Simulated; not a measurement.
# A breaking trace: 1-atom Au bridge, between Au (111) faces with pyramids, part 3 of 3

Aim: conductance and force as the electrodes are drawn apart.

The experiment to be reproduced. Chains of single gold atoms pulled in an STM with a force sensor at low temperature conduct close to 1 G0 and break at 1.5 ± 0.3 nN (Rubio-Bollinger et al., Phys. Rev. Lett. (2001), arXiv:cond-mat/0105277).

DFT PBE, plane waves, PAW; relaxation of a junction, electrodes held but for their tips (the session's first sound run).

So far, conductance of the junction (G₀): step 3 (transmission, displacement 0 Å) 0.936; step 9 (displacement 0.9 Å) 0.221; step 11 (displacement 1.2 Å) 0.107; step 13 (displacement 1.5 Å) 0.0532; step 15 (displacement 1.9 Å) 0.0212.

## 16. Relaxation of the scattering region, displacement 2.4 Å

This step: DFT PBE, plane waves, PAW; relaxation of a junction, electrodes held but for their tips.

The electrodes are moved to a displacement of 2.4 Å, starting from the last relaxed geometry, with the added length put in thirds behind each tip atom and into one gap between the tips; the free atoms then relax.

The cell differs from the one that the last finished run ended in (c 28.475 → 28.975 Å).

input.yaml reads:

```yaml
crystal:
  lattice:
    - [8.8246926292, 0.0, 0.0]
    - [4.4123463146, 7.6424079975, 0.0]
    - [0.0, 0.0, 28.9745608592]
  atoms:
    - { symbol: Au, position: [0.722222222, 0.722222222, 0.0] }
    - { symbol: Au, position: [0.722222222, 0.055555556, 0.0] }
    - { symbol: Au, position: [0.722222222, 0.388888889, 0.0] }
    - { symbol: Au, position: [0.055555556, 0.722222222, 0.0] }
    - { symbol: Au, position: [0.055555556, 0.055555556, 0.0] }
    - { symbol: Au, position: [0.055555556, 0.388888889, 0.0] }
    - { symbol: Au, position: [0.388888889, 0.722222222, 0.0] }
    - { symbol: Au, position: [0.388888889, 0.055555556, 0.0] }
[... 51 atom lines left out ...]
    - { symbol: Au, position: [0.944444444, 0.277777778, 0.917107385] }
    - { symbol: Au, position: [0.277777778, 0.611111111, 0.917107385] }
    - { symbol: Au, position: [0.277777778, 0.944444444, 0.917107385] }
    - { symbol: Au, position: [0.277777778, 0.277777778, 0.917107385] }
kpoints:
  mp_grid: { grid: [2, 2, 1] }
scf:
  occupations: { method: fermi_dirac, width: 0.1 }
hamiltonian:
  xc: pbe
relax:
  constraints:
    - { sites: [0, 1, 2, 3, 4, 5, 6, 7, 8, 9, 10, 11, 12, 13, 14, 15, 16, 17, 18, 19, 20, 21, 22, 23, 24, 25, 26, 36, 37, 38, 39, 40, 41, 42, 43, 44, 45, 46, 47, 48, 49, 50, 51, 52, 53, 54, 55, 56, 57, 58, 59, 60, 61, 62] }
  f_tol: 0.05
  max_steps: 45
```

On the command line:

```
$ dft run input.yaml --threads 16 --pin off --max-ram 61440MiB --backend cuda --events-out ev --progress --plain --runs-dir out --max-vram 78GiB
```

It took 5.2 s on 1 × NVIDIA GB200 with 16 threads of Arm Neoverse V2, shared host; peak memory 1.6 GiB; 11 s of CPU time.

The largest force component on a free atom ends at 0.023 eV/Å, under the limit of 0.05. The apex atoms end 8.36 Å apart, and their nearest bridge atoms lie at 2.54 Å (Au–Au) and 5.83 Å (Au–Au).

## 17. The series together

Times are for 1 × NVIDIA GB200 with 16 threads of Arm Neoverse V2, shared host. The runs compared:

```tsv
no.	displacement (Å)	energy at zero smearing less the lowest (eV)	time	memory (GiB)
1	0	0	4.3 s	1.6
2	0.3	0.2894	6.3 s	1.7
3	0.6	0.6306	6 s	1.6
4	0.9	0.6789	8.6 s	1.7
5	1.2	0.7157	4.9 s	1.6
6	1.5	0.7324	5.1 s	1.5
7	1.9	0.7430	4 s	1.6
8	2.4	0.7475	5.2 s	1.6
```

## 18. Transmission between the leads, box 29 Å, displacement 2.4 Å

This step: DFT PBE, plane waves, PAW; transmission of a junction between electrodes.

input.yaml reads:

```yaml
crystal:
  lattice:
    - [8.8246926292, 0.0, 0.0]
    - [4.4123463146, 7.6424079975, 0.0]
    - [0.0, 0.0, 28.9745608592]
  atoms:
    - { symbol: Au, position: [0.722222222, 0.722222222, 0.0] }
    - { symbol: Au, position: [0.722222222, 0.055555556, 0.0] }
    - { symbol: Au, position: [0.722222222, 0.388888889, 0.0] }
    - { symbol: Au, position: [0.055555556, 0.722222222, 0.0] }
    - { symbol: Au, position: [0.0555555557, 0.0555555557, 0.0] }
    - { symbol: Au, position: [0.0555555557, 0.3888888887, 0.0] }
    - { symbol: Au, position: [0.388888889, 0.722222222, 0.0] }
    - { symbol: Au, position: [0.3888888887, 0.0555555557, 0.0] }
[... 51 atom lines left out ...]
    - { symbol: Au, position: [0.944444444, 0.277777778, 0.917107385] }
    - { symbol: Au, position: [0.277777778, 0.611111111, 0.917107385] }
    - { symbol: Au, position: [0.277777778, 0.944444444, 0.917107385] }
    - { symbol: Au, position: [0.277777778, 0.277777778, 0.917107385] }
kpoints:
  mp_grid: { grid: [4, 4, 1] }
scf:
  occupations: { method: fermi_dirac, width: 0.1 }
hamiltonian:
  xc: pbe
output:
  transmission:
    leads: [[54, 0]]
    e_range: [-0.42, 0.42]
    de: 0.035
    kmesh: [4, 4]
  write_potential: true
  write_density: true
  volumetric_format: npy
```

Run time: 80 s. Hardware: 1 × NVIDIA GB200 with 16 threads; peak memory 6.1 GiB.

The conductance is 0.00660 G₀. The conductance is 0.31 times that of the last run that gave one. The lead's Hamiltonian steps by 50.5 meV, which the program calls too much for a lead. The largest term of the program's error estimate is 17 %, from the k-mesh.

## 19. The series together

Times are for 1 × NVIDIA GB200 with 16 threads of Arm Neoverse V2, shared host. The series side by side:

```tsv
no.	displacement (Å)	conductance at 300 K (G₀)	time	memory (GiB)
1	0	0.9361	2.3 min	9.1
2	0.3	0.9326	2.2 min	9.0
3	0.6	0.9245	85 s	7.9
4	0.9	0.2215	74 s	6.7
5	1.2	0.1065	60 s	6.7
6	1.5	0.05322	63 s	6.4
7	1.9	0.02120	74 s	6.3
8	2.4	0.006600	80 s	6.1
```

The runs together. Table of transmission by energy, zero at the Fermi level:

```tsv
energy (eV)	0	0.3	0.9	1.2	1.9	2.4
-0.420	0.923	0.929	0.191	0.0880	0.0162	0.00482
-0.350	0.914	0.916	0.190	0.0885	0.0165	0.00494
-0.315	0.911	0.911	0.190	0.0887	0.0166	0.00500
-0.245	0.909	0.906	0.192	0.0901	0.0171	0.00518
-0.175	0.915	0.909	0.199	0.0938	0.0180	0.00550
-0.105	0.923	0.916	0.206	0.0982	0.0191	0.00588
-0.070	0.929	0.922	0.211	0.101	0.0197	0.00609
0.000	0.939	0.933	0.221	0.106	0.0211	0.00659
0.035	0.942	0.938	0.226	0.110	0.0219	0.00686
0.070	0.938	0.937	0.225	0.116	0.0234	0.00733
0.105	0.932	0.928	0.235	0.115	0.0234	0.00738
0.175	0.869	0.862	0.232	0.115	0.0239	0.00762
0.245	0.733	0.721	0.204	0.103	0.0219	0.00704
0.315	0.834	0.838	0.252	0.129	0.0276	0.00895
0.350	0.907	0.914	0.269	0.137	0.0297	0.00969
0.420	0.982	0.971	0.269	0.138	0.0304	0.0101
```

## 20. What came out

```
conductance at 0 Å                                              : 0.936 G₀
conductance at 0.3 Å                                            : 0.933 G₀
conductance at 0.6 Å                                            : 0.924 G₀
conductance at 0.9 Å                                            : 0.221 G₀
conductance at 1.2 Å                                            : 0.107 G₀
conductance at 1.5 Å                                            : 0.0532 G₀
conductance at 1.9 Å                                            : 0.0212 G₀
conductance at 2.4 Å                                            : 0.00660 G₀
largest mean force between two steps, from the relaxed energies : 1.82 nN
largest force, measured                                         : 1.5 ± 0.3 nN (Rubio-Bollinger et al., Phys. Rev. Lett. (2001), arXiv:cond-mat/0105277)
```

What this shows: The computed largest force of 1.8 nN stands against 1.5 ± 0.3 nN measured, 1.2 times the nearest measured value. Along the trace the conductance goes from 0.936 G₀ to 0.00660 G₀. The mean force, from the relaxations' energies at zero smearing, peaks at 1.82 nN between 0.3 and 0.6 Å and falls to 0.01 nN by the last step, so the contact gives way after its peak and the current then tunnels. From the first step to the last, the distance that grows most is that between a tip atom and the bridge, from 2.74 to 5.83 Å. Only 9 atoms are free. On the relaxations' thin mesh such forces are good to some tenths of a nN. Each step is relaxed from the one before without thermal motion; a real trace also samples thermal rearrangements. Transport is coherent and elastic here: the atoms are frozen, so scattering by vibrations plays no part. The free region is short: held atoms still bear up to 0.6 eV/Å after a relaxation. Spin-orbit coupling is left out, which matters for the bands of heavy atoms. In 8 runs the program finds the step of the lead's Hamiltonian too large, so longer leads may change the transmission. One term of the program's error estimate for a conductance, of a junction or of the perfect wire, exceeds 1000 % in this session. A cell with an odd number of electrons ran without spin; a level of the scatterer near the Fermi level could split if spin were allowed.

[Logs are printed without paths, hosts, clocks, repeated set-up lines and the standing remarks that a program may print on its own settings, such as how far it seeks lower states.]

[Hosts, paths, dates, database ids (printed as entryN), source tags and the programs' standing remarks are cut or masked in the printed files.]
